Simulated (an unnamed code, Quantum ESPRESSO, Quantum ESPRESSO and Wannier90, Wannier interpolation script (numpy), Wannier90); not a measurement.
# Spin Hall response of LiPt

How well does LiPt turn a charge current into a spin current?

Program: Quantum ESPRESSO and Wannier90. Level of theory: PBE, plane waves, spinors with spin–orbit coupling; Wannier interpolation. Results are calculated unless marked as measured.

### Step 1. Starting point

It takes space group P-6m2 (No. 187, hexagonal). The conventional cell has a = 2.728 Å, b = 2.728 Å, c = 4.226 Å, α = 90.00°, β = 90.00°, γ = 120.00°. Nearest to Li lie 6 Pt at 2.64 Å and 6 Li at 2.73 Å. Pt has 6 Li at 2.64 Å and 6 Pt at 2.73 Å nearest. Farther neighbours are not listed.

The cell is taken from the Crystallography Open Database. 

### Step 2. SCF on spinors

A spin Hall current needs spin–orbit coupling here, so the states are spinors from the start. The run fixes the density and the energy scale for the windows of the Wannier step.

Contents of scf.in:

```
&control
  calculation = 'scf', prefix = 'w', outdir = './tmp', pseudo_dir = './pseudo'
/
&system
  ibrav = 0, nat = 2, ntyp = 2
  ecutwfc = 71
  occupations = 'smearing', smearing = 'fd', degauss = 0.003675
  nbnd = 39
  noncolin = .true., lspinorb = .true.
/
&electrons
  conv_thr = 1e-09, mixing_beta = 0.4, mixing_mode = 'plain', electron_maxstep = 100
/
CELL_PARAMETERS angstrom
 2.72800000 0.00000000 0.00000000
 -1.36400000 2.36251730 0.00000000
 0.00000000 0.00000000 4.22600000
ATOMIC_SPECIES
 Li 1.0 Li.upf
 Pt 1.0 Pt.upf
ATOMIC_POSITIONS crystal
 Li 0.00000000 0.00000000 0.50000000
 Pt 0.66666667 0.33333333 0.00000000
K_POINTS automatic
 9 9 5 0 0 0
```

Started as:

```console
OMP_NUM_THREADS=1 mpirun -n 2 pw.x -nk 2 -in scf.in > scf.out
```

Log:

```text
[excerpt: banner, timings and solver notes left out]
Program PWSCF v.7.5 starts
     bravais-lattice index     =            0
     lattice parameter (alat)  =       5.1552  a.u.
     unit-cell volume          =     183.8000 (a.u.)^3
     number of atoms/cell      =            2
     number of atomic types    =            2
     number of electrons       =        21.00
     number of Kohn-Sham states=           39
     kinetic-energy cutoff     =      71.0000  Ry
     charge density cutoff     =     284.0000  Ry
     scf convergence threshold =      1.0E-09
     mixing beta               =       0.4000
     number of iterations used =            8  plain     mixing
     Exchange-correlation= PBE
                           (   1   4   3   4   0   0   0)
     Non magnetic calculation with spin-orbit
     celldm(1)=   5.155173  celldm(2)=   0.000000  celldm(3)=   0.000000
     celldm(4)=   0.000000  celldm(5)=   0.000000  celldm(6)=   0.000000
     crystal axes: (cart. coord. in units of alat)
               a(1) = (   1.000000   0.000000   0.000000 )
               a(2) = (  -0.500000   0.866025   0.000000 )
               a(3) = (   0.000000   0.000000   1.549120 )
     reciprocal axes: (cart. coord. in units 2 pi/alat)
               b(1) = (  1.000000  0.577350 -0.000000 )
               b(2) = (  0.000000  1.154701  0.000000 )
               b(3) = (  0.000000 -0.000000  0.645528 )
     PseudoPot. # 1 for Li read from file:
     ./pseudo/Li.upf
     Pseudo is Norm-conserving, Zval =  3.0
     Generated using ONCVPSP code by D. R. Hamann
     PseudoPot. # 2 for Pt read from file:
     ./pseudo/Pt.upf
     Pseudo is Norm-conserving + core correction, Zval = 18.0
     Generated using ONCVPSP code by D. R. Hamann
     atomic species   valence    mass     pseudopotential
     Li                3.00     1.00000     Li( 1.00)
     Pt               18.00     1.00000     Pt( 1.00)
     12 Sym. Ops. (no inversion) found
   Cartesian axes
     site n.     atom                  positions (alat units)
         1        Li     tau(   1) = (   0.0000000   0.0000000   0.7745601  )
         2        Pt     tau(   2) = (   0.5000000   0.2886751   0.0000000  )
     number of k points=    36  Fermi-Dirac smearing, width (Ry)=  0.0037
                       cart. coord. in units 2pi/alat
        k(    1) = (   0.0000000   0.0000000   0.0000000), wk =   0.0024691
        k(    2) = (   0.0000000   0.0000000   0.1291055), wk =   0.0049383
[... cut ...]
   -31.4185 -31.4183   9.2000   9.2665   9.6003   9.7017  10.9451  11.0250
    11.4841  11.6087  12.1719  12.2656  16.3909  16.4128  18.0240  18.1212
    20.2037  20.3386  21.2877  21.4398  24.2232  24.6016  26.5026  26.7177
    29.7614  30.1701  32.8170  33.0255  35.2611  35.4113  36.0687
          k = 0.3333 0.5774 0.0000 (  1875 PWs)   bands (ev):
   -83.9941 -83.9941 -49.3176 -49.3173 -34.5414 -34.5381 -34.2676 -34.2665
   -31.4151 -31.4138   9.9195   9.9449   9.9823  10.1163  10.5998  10.6687
    10.8991  11.1150  11.3102  11.3641  17.4720  17.5286  17.5338  17.5912
    20.7353  21.1296  24.1717  24.8258  25.8890  26.0347  26.1750  26.3234
    26.3625  26.5337  28.9483  29.1938  29.9737  30.3526  41.0867
          k = 0.3333 0.5774 0.1291 (  1869 PWs)   bands (ev):
   -83.9941 -83.9941 -49.3176 -49.3172 -34.5408 -34.5380 -34.2676 -34.2666
   -31.4155 -31.4146   9.8737  10.0001  10.0012  10.0092  10.6355  10.6958
    10.8518  11.0432  11.6120  11.6225  17.4165  17.4173  18.1079  18.1300
    20.5951  21.0188  21.6547  21.8985  24.2192  24.7933  26.1262  26.3975
    29.7169  29.9310  30.5968  30.7841  30.8195  30.8560  39.9084
          k = 0.3333 0.5774 0.2582 (  1851 PWs)   bands (ev):
   -83.9940 -83.9940 -49.3174 -49.3171 -34.5395 -34.5376 -34.2676 -34.2670
   -31.4161 -31.4160   9.8185   9.8326  10.0326  10.0886  10.5709  10.6995
    10.8062  11.0291  12.2272  12.2661  16.9905  16.9906  19.3702  19.6000
    19.6479  19.7864  20.7122  20.8766  22.0997  22.5649  26.4411  26.6859
    30.6988  31.3924  32.6748  33.1572  35.2093  35.2228  36.6001
     the Fermi energy is    14.2634 ev
!    total energy              =    -276.12529409 Ry
     estimated scf accuracy    <          6.8E-11 Ry
     smearing contrib. (-TS)   =      -0.00013666 Ry
     internal energy E=F+TS    =    -276.12515743 Ry
     The total energy is F=E-TS. E is the sum of the following terms:
     one-electron contribution =    -120.46719201 Ry
     hartree contribution      =      66.69061703 Ry
     xc contribution           =     -51.12145074 Ry
     ewald contribution        =    -171.22713171 Ry
     convergence has been achieved in  10 iterations
     XML data file, charge density, pseudopotentials, collected wavefunctions
     Called by init_run:
     Called by electrons:
     Called by c_bands:
     Called by *egterg:
     Called by h_psi:
                                        0.00s GPU  (     705 calls)
     General routines
     Parallel routines
=------------------------------------------------------------------------------=
   JOB DONE.
=------------------------------------------------------------------------------=
=------------------------------------------------------------------------------=
   JOB DONE.
=------------------------------------------------------------------------------=
```

The job ended after 37 s (2 MPI ranks of Arm Neoverse V2, shared host).

Numbers from this step:

```
Fermi energy : 14.26 eV
```

The run, held to time reversal, converged; its Fermi energy lies at 14.26 eV on this program's zero.

### Step 3. Reference path

A path that lies mostly off the mesh serves as the test of the interpolation.

Contents of bands.in:

```
&control
  calculation = 'bands', prefix = 'w', outdir = './tmp', pseudo_dir = './pseudo', verbosity = 'low'
/
&system
  ibrav = 0, nat = 2, ntyp = 2
  ecutwfc = 71
  occupations = 'smearing', smearing = 'fd', degauss = 0.003675
  nbnd = 39
  noncolin = .true., lspinorb = .true.
/
&electrons
  conv_thr = 1e-09, mixing_beta = 0.4, mixing_mode = 'plain', electron_maxstep = 100, diago_full_acc = .true.
/
CELL_PARAMETERS angstrom
 2.72800000 0.00000000 0.00000000
 -1.36400000 2.36251730 0.00000000
 0.00000000 0.00000000 4.22600000
ATOMIC_SPECIES
 Li 1.0 Li.upf
 Pt 1.0 Pt.upf
ATOMIC_POSITIONS crystal
 Li 0.00000000 0.00000000 0.50000000
 Pt 0.66666667 0.33333333 0.00000000
K_POINTS crystal_b
6
 0.00000000 0.00000000 0.00000000 10
 0.50000000 -0.00000000 0.00000000 10
 0.33333333 0.33333333 0.00000000 10
 0.00000000 0.00000000 0.00000000 10
 0.00000000 0.00000000 0.50000000 10
 0.50000000 -0.00000000 0.50000000 10
```

Started as:

```console
OMP_NUM_THREADS=1 mpirun -n 2 pw.x -nk 2 -in bands.in > bands.out
```

Log:

```text
[excerpt: banner, timings and solver notes left out]
[banner, memory and clock lines left out]
     bravais-lattice index     =            0
     lattice parameter (alat)  =       5.1552  a.u.
     unit-cell volume          =     183.8000 (a.u.)^3
     number of atoms/cell      =            2
     number of atomic types    =            2
     number of electrons       =        21.00
     number of Kohn-Sham states=           39
     kinetic-energy cutoff     =      71.0000  Ry
     charge density cutoff     =     284.0000  Ry
     Exchange-correlation= PBE
[...]
28.7728  28.7728  29.2873  29.2873  34.7639  34.7639  35.1335
          k = 0.5000 0.2887 0.3228 (  1852 PWs)   bands (ev):
   -83.9975 -83.9975 -49.3070 -49.3070 -34.5440 -34.5440 -34.2081 -34.2081
   -31.4211 -31.4211   7.8603   7.8603   9.1618   9.1618  11.8392  11.8392
    12.6853  12.6853  14.6646  14.6646  14.8058  14.8058  15.5629  15.5629
    19.9397  19.9397  22.3958  22.3958  27.9451  27.9451  28.2208  28.2208
    28.7602  28.7602  29.1287  29.1287  34.6657  34.6657  35.3067
     XML data file, pseudopotentials, collected wavefunctions
                                        0.00s GPU  (    1078 calls)
                                        0.00s GPU  (    1078 calls)
```

Wall time 40 s (2 MPI ranks); 79 s of CPU time.

### Step 4. States on the Wannier mesh

This interface needs every point of a uniform mesh, without symmetry, and many empty states for the outer window.

Contents of nscf.in:

```
&control
  calculation = 'nscf', prefix = 'w', outdir = './tmp', pseudo_dir = './pseudo', verbosity = 'low'
/
&system
  ibrav = 0, nat = 2, ntyp = 2
  ecutwfc = 71
  occupations = 'smearing', smearing = 'fd', degauss = 0.003675
  nbnd = 64
  noncolin = .true., lspinorb = .true.
  nosym = .true., noinv = .true.
/
&electrons
  conv_thr = 1e-09, mixing_beta = 0.4, mixing_mode = 'plain', electron_maxstep = 100, diago_full_acc = .true.
/
CELL_PARAMETERS angstrom
 2.72800000 0.00000000 0.00000000
 -1.36400000 2.36251730 0.00000000
 0.00000000 0.00000000 4.22600000
ATOMIC_SPECIES
 Li 1.0 Li.upf
 Pt 1.0 Pt.upf
ATOMIC_POSITIONS crystal
 Li 0.00000000 0.00000000 0.50000000
 Pt 0.66666667 0.33333333 0.00000000
K_POINTS crystal
108
 0.0000000000 0.0000000000 0.0000000000 0.00925926
 0.0000000000 0.0000000000 0.3333333333 0.00925926
 0.0000000000 0.0000000000 0.6666666667 0.00925926
 ... (the rest of the uniform mesh)
```

Started as:

```console
OMP_NUM_THREADS=1 mpirun -n 2 pw.x -nk 2 -in nscf.in > nscf.out
```

Log:

```text
[excerpt: banner, timings and solver notes left out]
[banner, memory and clock lines left out]
     bravais-lattice index     =            0
     lattice parameter (alat)  =       5.1552  a.u.
     unit-cell volume          =     183.8000 (a.u.)^3
     number of atoms/cell      =            2
     number of atomic types    =            2
     number of electrons       =        21.00
     number of Kohn-Sham states=           64
     kinetic-energy cutoff     =      71.0000  Ry
     charge density cutoff     =     284.0000  Ry
[...]
Dense  grid:    14821 G-vectors     FFT dimensions: (  27,  27,  45)
     The potential is recalculated from file :
     ./tmp/w.save/charge-density
     Starting wfcs are   24 randomized atomic wfcs +   40 random wfcs
     Band Structure Calculation
     End of band structure calculation
     Number of k-points >= 100: set verbosity='high' to print the bands.
     the Fermi energy is    14.3678 ev
     (compare with:    14.2634 eV, computed in scf)
     XML data file, pseudopotentials, collected wavefunctions
                                        0.00s GPU  (    1941 calls)
                                        0.00s GPU  (    1941 calls)
```

It took 2.7 min on 2 MPI ranks.

### Step 5. The interface to Wannier90

Overlaps between neighbouring points give spreads and the position operator; the spin matrices serve the spin current.

Contents of pw2wan.in:

```
&inputpp
  outdir = './tmp', prefix = 'w', seedname = 'w'
  write_mmn = .true., write_amn = .true., write_spn = .true., spn_formatted = .true.
/
```

Started as:

```console
OMP_NUM_THREADS=1 mpirun -n 2 pw2wannier90.x -in pw2wan.in > pw2wannier90.out
```

Log:

```text
[excerpt: banner, timings and solver notes left out]
[banner, memory and clock lines left out]
     Reading nscf_save data
     ./tmp/w.save/
     IMPORTANT: XC functional enforced from input :
     Exchange-correlation= PBE
                           (   1   4   3   4   0   0   0)
     Any further DFT definition will be discarded
     Please, verify this is what you really want
     Reading collected, re-writing distributed wavefunctions
      Spin CASE ( non-collinear )
  Wannier mode is: standalone
  -----------------
  *** Reading nnkp
  -----------------
[...]
0.000000    0.000000    0.774560  1  1  1    1.000000
[... cut ...]
  *** Compute  A projections
  Number of local k points =      108
  AMN calculated
  ---------------
  *** Compute  M
  ---------------
  Number of local k points =      108
  MMN calculated
  ------------------
  *** Compute  Spin
  ------------------
  Number of local k points =      108
  SPIN calculated
  *** Orbital terms are not computed
  *** SHC terms are not computed
  ----------------
  *** Write bands
  ----------------
  *** Plot info is not printed
  *** Parity info is not printed
  ------------
  *** Stop pp
  ------------
     Internal routines:
     Internal routines:
```

Run time: 37 s. Hardware: 2 MPI ranks.

### Step 6. Another try

This run tests a mistake that is easy to make.

Contents of w.win:

```
num_wann = 26
num_bands = 54
exclude_bands = 1-10
dis_win_max = 15.26
dis_froz_max = 14.26
dis_num_iter = 40
dis_conv_tol = 1e-7
dis_mix_ratio = 0.8
num_iter = 0
conv_tol = 1e-6
conv_window = 4
num_print_cycles = 50
guiding_centres = true
spinors = true
spn_formatted = true
write_u_matrices = true
begin projections
f=0.000000,0.000000,0.500000:s;p
f=0.666667,0.333333,0.000000:s;p;d
end projections
begin unit_cell_cart
ang
 2.72800000 0.00000000 0.00000000
 -1.36400000 2.36251730 0.00000000
 0.00000000 0.00000000 4.22600000
end unit_cell_cart
begin atoms_frac
Li 0.00000000 0.00000000 0.50000000
Pt 0.66666667 0.33333333 0.00000000
end atoms_frac
mp_grid = 6 6 3
begin kpoints
 0.0000000000 0.0000000000 0.0000000000
 0.0000000000 0.0000000000 0.3333333333
 0.0000000000 0.0000000000 0.6666666667
 ... (the rest of the uniform mesh)
end kpoints
```

Started as:

```console
OMP_NUM_THREADS=1 wannier90.x w > wannier90_bad.out
```

Log:

```text
[excerpt: banners, tables of k-points and intermediate centres left out]
                                    SYSTEM
                                    ------
                              Lattice Vectors (Ang)
                    a_1     2.728000   0.000000   0.000000
                    a_2    -1.364000   2.362517   0.000000
                    a_3     0.000000   0.000000   4.226000
                   Unit Cell Volume:      27.23635  (Ang^3)
                        Reciprocal-Space Vectors (Ang^-1)
                    b_1     2.303220   1.329765  -0.000000
                    b_2     0.000000   2.659530   0.000000
                    b_3     0.000000  -0.000000   1.486793
 *----------------------------------------------------------------------------*
 |   Site       Fractional Coordinate          Cartesian Coordinate (Ang)     |
 +----------------------------------------------------------------------------+
 | li   1   0.00000   0.00000   0.50000   |    0.00000   0.00000   2.11300    |
 | pt   1   0.66667   0.33333   0.00000   |    1.36400   0.78751   0.00000    |
 *----------------------------------------------------------------------------*
                                ------------
                                K-POINT GRID
[... cut ...]
 +----------------------------------------------------------------------------+
 |                    Distance to Nearest-Neighbour Shells                    |
 |                    ------------------------------------                    |
 |          Shell             Distance (Ang^-1)          Multiplicity         |
 |          -----             -----------------          ------------         |
 +----------------------------------------------------------------------------+
 | The b-vectors are chosen automatically                                     |
 | The following shells are used:                       1,  2                 |
 +----------------------------------------------------------------------------+
 |                        Shell   # Nearest-Neighbours                        |
 |                        -----   --------------------                        |
 |                          1               6                                 |
 |                          2               2                                 |
 +----------------------------------------------------------------------------+
 | Completeness relation is fully satisfied [Eq. (B1), PRB 56, 12847 (1997)]  |
 +----------------------------------------------------------------------------+
 |                  b_k Vectors (Ang^-1) and Weights (Ang^2)                  |
 |                  ----------------------------------------                  |
 |            No.         b_k(x)      b_k(y)      b_k(z)        w_b           |
 |            ---        --------------------------------     --------        |
 +----------------------------------------------------------------------------+
 |                           b_k Directions (Ang^-1)                          |
 |                           -----------------------                          |
 |            No.           x           y           z                         |
 |            ---        --------------------------------                     |
 +----------------------------------------------------------------------------+
 Starting a new Wannier90 calculation ...
 Reading overlaps from w.mmn
 Reading projections from w.amn
 *------------------------------- DISENTANGLE --------------------------------*
 +----------------------------------------------------------------------------+
 |                              Energy  Windows                               |
 |                              ---------------                               |
 |                   Outer:    5.88268  to   15.26000  (eV)                   |
 |                   Inner:    5.88268  to   14.26000  (eV)                   |
 +----------------------------------------------------------------------------+
 Error at k-point    1 ndimwin 14 num_wann 26
 Exiting.......
 dis_windows: Energy window contains fewer states than number of target WFs
 (rank: 0)
```

The program refused the input before any cycle.

The program's message: “dis_windows: Energy window contains fewer states than number of target WFs”

The fault put into the input: an outer window too narrow for the functions.

The subspace is picked from the outer window, which must hold at least as many states as functions at every k-point. Its top has to go up.

(Continued in part 2 of 3.)

[Logs and program files are shortened in this print: banners, set-up blocks, solver, clock and traceback lines can be left out without a mark of their own.]

[Logs are printed without paths, hosts, clocks, repeated set-up lines and the standing remarks that a program may print on its own settings, such as how far it seeks lower states.]

[Hosts, paths, dates, database ids (printed as entryN), source tags and the programs' standing remarks are cut or masked in the printed files.]

[Where a cell is said to come from a database of computed structures, the database is the Materials Project.]

[Lattice constants of own cells that a recipe calls measured were typed without a cited source.]
